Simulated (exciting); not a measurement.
# Electron–core-hole interaction in the O K spectrum of Bi2O3, part 3 of 3

Wanted: the near-edge spectrum and the bound core excitons at the O K edge of Bi2O3.

exciting sodium; X-ray absorption, core-level Bethe-Salpeter equation, exchange and statically screened direct term, Tamm-Dancoff, all-electron LAPW+lo LDA.

So far. Step 6 (Independent particles): Maxima (height): 3.4 eV (0.92), 12.9 eV (0.30) and 14.6 eV (0.36). Against the singlet run the r.m.s. difference is 64 %. Moving the earlier curve by +1.6 eV leaves 21 %. The highest maximum lies at 3.4 eV (0.92), against 2.0 eV (1.00). Step 7 (Exchange alone): Maxima (height): 3.5 eV (0.90), 12.9 eV (0.30) and 14.6 eV (0.36). The spectrum differs from the independent-particle run by 4 % r.m.s.

## (8) Another input

In this try the input is made faulty on purpose, to show what that does.

File input.xml:

```
<input>
  <title>Bi2O3</title>
  <structure speciespath="." autormt="false" epslat="1.0e-5">
    <crystal>
      <basevect>7.2821033996 0.0000000000 0.0000000000</basevect>
      <basevect>-3.6410516998 6.3064865371 0.0000000000</basevect>
      <basevect>0.0000000000 0.0000000000 11.2008978070</basevect>
    </crystal>
    <species speciesfile="Bi.xml" rmt="2.240">
      <atom coord="0.3333333333 0.6666666667 0.2435176500"/>
      <atom coord="0.6666666667 0.3333333333 0.7564823500"/>
    </species>
    <species speciesfile="O.xml" rmt="1.976">
      <atom coord="0.0000000000 0.0000000000 0.0000000000"/>
      <atom coord="0.3333333333 0.6666666667 0.6315187100"/>
      <atom coord="0.6666666667 0.3333333333 0.3684812900"/>
    </species>
  </structure>
  <groundstate do="skip" xctype="LDA_PW" ngridk="4 4 3" rgkmax="7" gmaxvr="14" nempty="8" swidth="0.001" maxscl="100" epsengy="1e-5"/>
  <xs xstype="BSE" ngridk="3 3 1" ngridq="3 3 1" vkloff="0 0 0" rgkmax="7" nempty="31" gqmax="3" lmaxapwwf="5" lmaxemat="2" broad="0.01654" tevout="true">
    <energywindow intv="18.042 19.659" points="439"/>
    <screening screentype="full" nempty="54"/>
    <BSE xas="true" xasspecies="2" xasatom="2" xasedge="K" bsetype="singlet" nstlxas="1 27"/>
    <qpointset>
      <qpoint>0 0 0</qpoint>
    </qpointset>
    <plan>
      <doonly task="xsgeneigvec"/>
      <doonly task="writepmatxs"/>
      <doonly task="scrgeneigvec"/>
      <doonly task="scrwritepmat"/>
      <doonly task="screen"/>
      <doonly task="scrcoulint"/>
      <doonly task="exccoulint"/>
    </plan>
  </xs>
</input>
```

File input.xml for the last start (plan only):

```
  <plan>
    <doonly task="bse"/>
  </plan>
```

The run is started by

```console
$ OMP_NUM_THREADS=1 mpirun -n 2 exciting
$ OMP_NUM_THREADS=2 exciting
```

Numbers of over 12 decimals in the logs are rounded to 6 here.

Output:

```text
| EXCITING SODIUM started for task xsgeneigvec ( 301)                          =
One-shot GS runs for BSE calculations
One-shot GS runs for k+qmt/2 grids
Info(xsgeneigvec): Generating eigenvectors for Q-point      1
Info(xsgeneigvec): Generation of eigenvectors finished
| EXCITING SODIUM started for task writepmatxs ( 320)                          =
Info(writepmatxs): Momentum matrix elements finished
| EXCITING SODIUM started for task scrgeneigvec ( 401)                         =
One-shot GS runs for BSE calculations
One-shot GS runs for k+qmt/2 grids
[...]
Info(setup_bse_block): Setting up RR part of hamiltonian
Info(setup_bse_block): Singlet spin state
Info(bse): Diagonalizing RR Hamiltonian (TDA)
Info(bse): Invoking Lapack routine ZHEEVR
       486 eigen solutions found in the interval:
         i1=       1 i2=     486
Info(bse): Writing excition energies and oscillator strengths to text file.
Info(makespectrum_dist): Making spectrum using formula for coupling with time reversed AR basis.
Info(makespectrum_dist): Using formalism for vanishing momentum transfer.
Info(writederived): Writing quantities derived from the macroscopic dielectric function.
Info(bselauncher): Spectrum finished for iqmt=  1
Info(bselauncher): All done for BSE type singlet
```

Run time: 2.9 min. Hardware: 2 MPI ranks of Arm Neoverse V2, shared host.

Wall time by task: xsgeneigvec 5.8 s, writepmatxs 4.4 s, scrgeneigvec 3.2 s, scrwritepmat 3.6 s, screen 20 s, scrcoulint 19 s, exccoulint 1.9 min, bse 1.4 s.

The input has a fault: a coarse mesh through the zone centre samples only symmetric points. In all it changes the k mesh from 4×4×3 to 3×3×1 and mesh offset from shifted to 0 0 0. Against the singlet run the r.m.s. difference is 25 %. The highest maximum lies at 0.8 eV (1.17), against 1.5 eV (0.90). The first bright state moves from -0.16 to 0.17 eV. The lowest bare transition of this run lies at 1.00 eV, against 0.00. A coarse mesh samples few band energies, and it inflates the long-range part of the attraction. Symmetric points repeat the same band energies.

```
E (eV)  first run  this run
  -3.0       0.03      0.03
  -2.0       0.05      0.06
  -1.0       0.10      0.13
   0.0       0.39      0.59
   1.0       0.84      1.09
   2.0       0.82      0.86
   3.0       0.65      0.52
   4.0       0.38      0.30
   5.0       0.14      0.10
   6.0       0.11      0.10
   7.0       0.15      0.06
   8.0       0.13      0.05
   9.0       0.15      0.10
  10.0       0.17      0.20
  11.0       0.21      0.16
  12.0       0.25      0.36
  13.0       0.25      0.32
  14.0       0.24      0.27
  15.0       0.26      0.25
  16.0       0.21      0.23
  17.0       0.15      0.12
  18.0       0.09      0.05
```

## (9) The levels of theory side by side

```
  level  curve passes 0.15 (eV)  highest maximum (eV)  its height
     IP                     0.6                   3.4        0.92
    RPA                     0.6                   3.5        0.90
singlet                    -0.5                   2.0        1.00
```

```
E (eV)    IP   RPA  singlet
  -3.0  0.01  0.01     0.03
  -2.0  0.02  0.02     0.04
  -1.0  0.04  0.03     0.09
   0.0  0.08  0.08     0.34
   1.0  0.26  0.24     0.90
   2.0  0.42  0.39     1.00
   3.0  0.80  0.75     0.68
   4.0  0.86  0.87     0.36
   5.0  0.50  0.53     0.13
   6.0  0.13  0.14     0.08
   7.0  0.11  0.12     0.09
   8.0  0.10  0.10     0.07
   9.0  0.08  0.08     0.10
  10.0  0.12  0.12     0.17
  11.0  0.17  0.17     0.24
  12.0  0.24  0.23     0.28
  13.0  0.30  0.30     0.28
  14.0  0.30  0.30     0.30
  15.0  0.33  0.33     0.21
  16.0  0.27  0.28     0.19
  17.0  0.25  0.26     0.18
  18.0  0.22  0.22     0.16
```

## (10) Site by site

```
atom                                                       surroundings  core-level shift (eV)  first bright state from its own onset (eV)
   4  1 Bi at 2.30 Å and 3 Bi at 2.34 Å (tetrahedral, site symmetry 3m)                   0.00                                       -0.16
   3                     6 Bi at 2.65 Å (octahedral, site symmetry -3m)                  -0.53                                       -0.16
```

The shifts are initial-state values. On the first site's scale:

```
E (eV)  atom 4  atom 3
  -4.0    0.02    0.02
  -3.0    0.03    0.03
  -2.0    0.05    0.06
  -1.0    0.10    0.17
   0.0    0.39    0.70
   1.0    0.84    0.92
   2.0    0.82    0.93
   3.0    0.65    0.50
   4.0    0.38    0.22
   5.0    0.14    0.08
   6.0    0.11    0.09
   7.0    0.15    0.08
   8.0    0.13    0.07
   9.0    0.15    0.14
  10.0    0.17    0.20
  11.0    0.21    0.26
  12.0    0.25    0.28
  13.0    0.25    0.28
  14.0    0.24    0.25
  15.0    0.26    0.21
  16.0    0.21    0.19
  17.0    0.15    0.17
```

## (11) Results

```yaml
absorber_and_edge: O K, atom 3
surroundings: 6 Bi at 2.65 Å (octahedral, site symmetry -3m)
first_bright_state: -0.16 eV from the Kohn–Sham onset, on this mesh
highest_maximum: 2.0 eV
cost_of_the_bse_run: 18 min on 2 MPI ranks of Arm Neoverse V2, shared host; the last task ran on as many threads
```

**Reading.** Is a core exciton bound? Undecided on this mesh: the first bright state (over 5 % of the brightest) lies at -0.16 eV from the Kohn–Sham onset; weaker or dark states reach down to -0.29 eV. Exchange alone changes the independent-particle spectrum by 4 % r.m.s. Binding energies aren't converged on 48 k points, and fine structure above the first lines is partly noise of the mesh. The kernel cutoff is low for a compact core orbital, so the effect of exchange is a lower bound. The zero comes from the shifted mesh, which comes near the band minimum without meeting it. The Kohn–Sham onset, 502 eV, is no photon energy: the scale needs a rigid shift. No quasiparticle correction widens the gap or stretches the bands. Vibrations and energy-dependent lifetimes are left out. The structure is a Materials Project entry, computed there, and may be a hypothetical form.

[Banner, clock and machine lines of the logs are left out without a mark of their own.]

[Logs are printed without paths, hosts, clocks, repeated set-up lines and the standing remarks that a program may print on its own settings, such as how far it seeks lower states.]

[Hosts, paths, dates, database ids (printed as entryN), source tags and the programs' standing remarks are cut or masked in the printed files.]
